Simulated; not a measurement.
# LuAsO4 (I4_1/amd): the host for defect calculations, part 3 of 3

Before any defect goes in: LuAsO4 (I4_1/amd) at rest, and how it screens a charge.

Plane-wave PAW DFT, LDA; relaxation of the host's cell and atoms; PAW set soft_1 (the session's first sound run).

So far. Step 3 (Dielectric tensors of the host): The principal values of the electronic dielectric tensor are 3.56, 3.56 and 4.07. The principal values of the static dielectric tensor are 9.12, 9.12 and 10.40.

**7. Defect free supercell relaxed from displaced atoms**

This step: plane-wave PAW DFT, LDA; relaxation of the defect-free supercell from random displacements, a test of the host's stability; PAW set soft_1.

Contents of pristine.rattled/input.yaml:

```yaml
crystal:
  lattice:
    - [6.8696323486, 0.0, 0.0]
    - [0.0, 6.8696323486, 0.0]
    - [0.0, 0.0, 6.1690065588]
  atoms:
    - { symbol: Lu, position: [0.0, 0.0, 0.0] }
    - { symbol: Lu, position: [0.5, 0.5, 0.5] }
    - { symbol: Lu, position: [0.0, 0.5, 0.25] }
    - { symbol: Lu, position: [0.5, 0.0, 0.75] }
    - { symbol: As, position: [0.0, 0.5, 0.75] }
    - { symbol: As, position: [0.5, 0.0, 0.25] }
    - { symbol: As, position: [0.0, 0.0, 0.5] }
    - { symbol: As, position: [0.5, 0.5, 0.0] }
    - { symbol: O, position: [0.0, 0.1839450829, 0.319959868] }
    - { symbol: O, position: [0.5, 0.6839450829, 0.819959868] }
    - { symbol: O, position: [0.3160549171, 0.0, 0.069959868] }
    - { symbol: O, position: [0.8160549171, 0.5, 0.569959868] }
    - { symbol: O, position: [0.1839450829, 0.5, 0.569959868] }
    - { symbol: O, position: [0.6839450829, 0.0, 0.069959868] }
    - { symbol: O, position: [0.0, 0.8160549171, 0.319959868] }
    - { symbol: O, position: [0.5, 0.3160549171, 0.819959868] }
    - { symbol: O, position: [0.1839450829, 0.0, 0.680040132] }
    - { symbol: O, position: [0.6839450829, 0.5, 0.180040132] }
    - { symbol: O, position: [0.0, 0.3160549171, 0.930040132] }
    - { symbol: O, position: [0.5, 0.8160549171, 0.430040132] }
    - { symbol: O, position: [0.0, 0.6839450829, 0.930040132] }
    - { symbol: O, position: [0.5, 0.1839450829, 0.430040132] }
    - { symbol: O, position: [0.3160549171, 0.5, 0.180040132] }
    - { symbol: O, position: [0.8160549171, 0.0, 0.680040132] }
basis:
  ecutwfc: 420
  xc_grid: 2
hamiltonian:
  xc: lda
  pseudopotentials: { kind: paw, paw: { folder: soft_1 }, xc_functional: pbe }
kpoints:
  mp_grid: { grid: [1, 1, 1], shift: [0.25, 0.25, 0.25] }
scf:
  occupations: { method: fermi_dirac, width: 0.01 }
  max_iter: 80
output:
  forces: true
relax:
  f_tol: 0.01
  max_steps: 120
  random_displacement: { amplitude: 0.08, seed: 1920 }
checkpoint:
  write: "../pristine.rattled.run"
  compress: false
  write_wavefunctions: false
  write_every: 100000
```

The run is started by

```sh
$ dft run input.yaml --threads 4 --pin off --max-ram 15073MiB --backend cpu --events-out ev --progress --plain --runs-dir out
```

Numbers of over 12 decimals in the logs are rounded to 6 here.

Log:

```text
[...]
Crystal: 24 atoms, lattice volume = 291.127 Å³
Basis set: ecut = 420 eV, 5713 PW (Γ), exchange–correlation on 96×96×90 points (8 copies of the dense FFT grid, shifted against one another)
Bands: 154, of which v1, the nominal top of the filled ones, is band 128 counted from 1 (127 counted from 0)
Symmetry: 1 space group operations
k-points: 1
[...]
SCF iter   1: F=—  HF=-85993.803482 eV  |F-HF|=—  |Δ(HF+E_count)|=         —  Δρ=1.15e-1  dr2=7.30e1  ethr=3.10e-3  ⟨swp⟩=5.0  Hψ=625  notcnv=0  defer=4
[...]
SCF iter  12: F=-85969.028340 eV  HF=-85969.028341 eV  |F-HF|=1.17e-6  |Δ(HF+E_count)|=   7.39e-7  Δρ=1.84e-5  dr2=8.60e-7  ethr=9.77e-10  ⟨swp⟩=6.0  Hψ=797  notcnv=0
SCF 1 converged in 12 iterations: F = -85969.028340 eV  dr2 = 8.60e-7
[...]
relax step   1: F+E_penalty+E_count = -85969.02833967 eV  Δ(F+E_penalty+E_count) = +0.000e0 eV  max|allowed force component| = 5.864e0 eV/Å  Δτ_max = 0.0000 Å  (12 SCF iters, dr2 threshold 2.50e-6 eV, accepted)
[...]
relax step   2: F+E_penalty+E_count = -85970.16718565 eV  Δ(F+E_penalty+E_count) = -1.139e0 eV  max|allowed force component| = 1.974e0 eV/Å  Δτ_max = 0.1292 Å  (8 SCF iters, dr2 threshold 1.00e-4 eV, accepted)
relax step   3: F+E_penalty+E_count = -85970.48796713 eV  Δ(F+E_penalty+E_count) = -3.208e-1 eV  max|allowed force component| = 4.677e-2 eV/Å  Δτ_max = 0.1039 Å  (7 SCF iters, dr2 threshold 1.00e-4 eV, accepted)
relax step   4: F+E_penalty+E_count = -85970.48797608 eV  Δ(F+E_penalty+E_count) = -8.947e-6 eV  max|allowed force component| = 4.684e-2 eV/Å  Δτ_max = 0.0000 Å  (5 SCF iters, accepted)
relax step   5: F+E_penalty+E_count = -85970.48656345 eV  Δ(F+E_penalty+E_count) = +1.413e-3 eV  max|allowed force component| = 6.078e-2 eV/Å  Δτ_max = 0.0167 Å  (8 SCF iters, dr2 threshold 1.37e-7 eV, rejected (line search))
relax step   6: F+E_penalty+E_count = -85970.48877281 eV  Δ(F+E_penalty+E_count) = -7.967e-4 eV  max|allowed force component| = 2.342e-2 eV/Å  Δτ_max = 0.0081 Å  (8 SCF iters, accepted)
relax step   7: F+E_penalty+E_count = -85970.48875844 eV  Δ(F+E_penalty+E_count) = +1.437e-5 eV  max|allowed force component| = 1.128e-2 eV/Å  Δτ_max = 0.0069 Å  (6 SCF iters, dr2 threshold 1.37e-7 eV, rejected (line search))
SCF iter   1: F=—  HF=-85970.489101 eV  |F-HF|=—  |Δ(HF+E_count)|=         —  Δρ=2.59e-4  dr2=7.72e-5  ethr=3.62e-7  ⟨swp⟩=3.0  Hψ=286  notcnv=0  defer=22
[...]
SCF iter   6: F=-85970.488884 eV  HF=-85970.488884 eV  |F-HF|=9.33e-9  |Δ(HF+E_count)|=   4.12e-8  Δρ=3.52e-6  dr2=3.16e-8  ethr=3.38e-11  ⟨swp⟩=6.0  Hψ=723  notcnv=0
SCF 8 converged in 6 iterations: F = -85970.488884 eV  dr2 = 3.16e-8
relax step   8: F+E_penalty+E_count = -85970.48888357 eV  Δ(F+E_penalty+E_count) = -1.108e-4 eV  max|allowed force component| = 6.793e-3 eV/Å  Δτ_max = 0.0034 Å  (6 SCF iters, accepted)
SCF converged after 6 iterations
Free energy (F): -85970.488884 eV
[...]
Internal energy: -85970.488884 eV  (E = F + TS)
E sigma→0 (E₀):  -85970.488884 eV
Fermi energy:    10.788380 eV
[...]
--- Forces (eV/Å), atoms counted from 1 ---
  atom   1  Lu    -0.00464405     0.00140452    -0.00003264
  atom   2  Lu    -0.00281932     0.00175644     0.00034419
  atom   3  Lu     0.00449392    -0.00255138     0.00096093
  atom   4  Lu     0.00351573    -0.00178874     0.00064465
  atom   5  As     0.00291762    -0.00678889    -0.00059577
  atom   6  As     0.00234446    -0.00430149     0.00091046
  atom   7  As    -0.00508054     0.00522038    -0.00134340
  atom   8  As    -0.00262331     0.00578752    -0.00040883
  atom   9  O      0.00128269    -0.00133324     0.00192500
  atom  10  O     -0.00001295    -0.00172131     0.00193878
  atom  11  O      0.00052229     0.00015509    -0.00243639
  atom  12  O     -0.00041991     0.00055703    -0.00227914
  atom  13  O      0.00071933     0.00098790     0.00225594
  atom  14  O      0.00058656     0.00083893     0.00222077
  atom  15  O     -0.00080894    -0.00144627    -0.00123842
  atom  16  O     -0.00006934    -0.00094863    -0.00105565
  atom  17  O      0.00095356     0.00018980     0.00280016
  atom  18  O     -0.00009950     0.00013512     0.00280431
  atom  19  O      0.00015477     0.00249379    -0.00214810
  atom  20  O     -0.00191960     0.00118206    -0.00188702
  atom  21  O      0.00071694     0.00215388     0.00184027
  atom  22  O     -0.00038433     0.00057764     0.00069210
  atom  23  O     -0.00112946    -0.00060764    -0.00276399
  atom  24  O      0.00166524    -0.00185509    -0.00318148
  max |Σ_I F_I| component: 1.38e-4 eV/Å
--- Relaxed structure (8 steps of the walk, 6 accepted, 0 SCFs on fresh bases) ---
  F+E_penalty+E_count = -85970.48888357 eV   max|allowed force component| = 6.793e-3 eV/Å
  atoms:
    - { symbol: Lu, position: [-0.000917, 0.001017, -0.001323] }
    - { symbol: Lu, position: [0.499024, 0.500980, 0.498649] }
    - { symbol: Lu, position: [-0.000545, 0.500526, 0.248655] }
    - { symbol: Lu, position: [0.499510, 0.000485, 0.748654] }
    - { symbol: As, position: [-0.000981, 0.501018, 0.748665] }
    - { symbol: As, position: [0.499092, 0.000987, 0.248659] }
    - { symbol: As, position: [-0.000491, 0.000518, 0.498679] }
    - { symbol: As, position: [0.499467, 0.500469, -0.001348] }
    - { symbol: O, position: [-0.000490, 0.184851, 0.319084] }
    - { symbol: O, position: [0.499524, 0.684817, 0.819078] }
    - { symbol: O, position: [0.315568, 0.001680, 0.067893] }
    - { symbol: O, position: [0.815526, 0.501700, 0.567861] }
    - { symbol: O, position: [0.183317, 0.501053, 0.569041] }
    - { symbol: O, position: [0.683367, 0.001034, 0.069013] }
    - { symbol: O, position: [0.000222, 0.817057, 0.317837] }
    - { symbol: O, position: [0.500137, 0.317017, 0.817805] }
    - { symbol: O, position: [0.183010, -0.000261, 0.679463] }
    - { symbol: O, position: [0.682975, 0.499705, 0.179433] }
    - { symbol: O, position: [-0.000964, 0.316673, 0.928246] }
    - { symbol: O, position: [0.499170, 0.816650, 0.428245] }
    - { symbol: O, position: [-0.001740, 0.684472, 0.929505] }
    - { symbol: O, position: [0.498339, 0.184446, 0.429503] }
    - { symbol: O, position: [0.315184, 0.500494, 0.178299] }
    - { symbol: O, position: [0.815208, 0.000566, 0.678306] }
```

Run time: 15 s. Hardware: 4 threads of Arm Neoverse V2, shared host; peak memory 0.56 GiB; 56 s of CPU time.

The steps of the relaxation:

| step | energy less that of the first step (eV) | largest force component (eV/Å) |
| --- | --- | --- |
| 1 | 0.0000 | 5.8645 |
| 2 | -1.1388 | 1.9740 |
| 3 | -1.4596 | 0.0468 |
| 4 | -1.4596 | 0.0468 |
| 5 | -1.4582 | 0.0608 |
| 6 | -1.4604 | 0.0234 |
| 7 | -1.4604 | 0.0113 |
| 8 | -1.4605 | 0.0068 |

Relaxation steps 5, 7 were tried and not accepted.

Final coordinates:

```xyz
24
Lattice="6.8696 0.0000 0.0000 0.0000 6.8696 0.0000 0.0000 0.0000 6.1690" Properties=species:S:1:pos:R:3 pbc="T T T"
Lu   -0.0063    0.0070   -0.0082
Lu    3.4281    3.4415    3.0762
Lu   -0.0037    3.4384    1.5340
Lu    3.4315    0.0033    4.6185
As   -0.0067    3.4418    4.6185
As    3.4286    0.0068    1.5340
As   -0.0034    0.0036    3.0764
As    3.4312    3.4380   -0.0083
O    -0.0034    1.2699    1.9684
O     3.4315    4.7044    5.0529
O     2.1678    0.0115    0.4188
O     5.6024    3.4465    3.5031
O     1.2593    3.4420    3.5104
O     4.6945    0.0071    0.4257
O     0.0015    5.6129    1.9607
O     3.4358    2.1778    5.0450
O     1.2572   -0.0018    4.1916
O     4.6918    3.4328    1.1069
O    -0.0066    2.1754    5.7264
O     3.4291    5.6101    2.6418
O    -0.0120    4.7021    5.7341
O     3.4234    1.2671    2.6496
O     2.1652    3.4382    1.0999
O     5.6002    0.0039    4.1845
```

The relaxation ends 61 meV an atom lower than the displaced start, with a largest force component of 0.0068 eV/Å.

**8. What came out**

| Item | Value |
| --- | --- |
| primitive cell vectors, lengths | 5.754, 5.754, 5.754 Å |
| electronic dielectric constant | principal values (3.56, 3.56, 4.07) |
| static dielectric constant | principal values (9.12, 9.12, 10.40) |
| gap on the k-mesh of the response run (PBEsol) | 4.04 eV |
| supercell relaxed in its symmetry less the displaced and relaxed one | 0.000 eV |
| energy an atom at one point at (¼, ¼, ¼) less that on the dense mesh | -0.002 eV |

**Reading.** Step 7: The energy fell by 1.461 eV from the randomly displaced start; against the sites as typed, O21 ends farthest off, by 0.01 Å, once the mean shift is taken out. The displaced cell ends within 0.01 eV of the symmetric one relaxed in its symmetry, so no lower structure shows in this supercell. The k-mesh can miss the band edges, so this gap is an upper bound at this level. All at zero temperature.

[Logs are printed without paths, hosts, clocks, repeated set-up lines and the standing remarks that a program may print on its own settings, such as how far it seeks lower states.]

[Hosts, paths, dates, database ids (printed as entryN), source tags and the programs' standing remarks are cut or masked in the printed files.]

[Runs of the host that timed out are not shown.]

[For some hosts the program warned that the k-mesh of the response run may be too coarse for force constants and the static dielectric constant; such warnings are not always shown.]
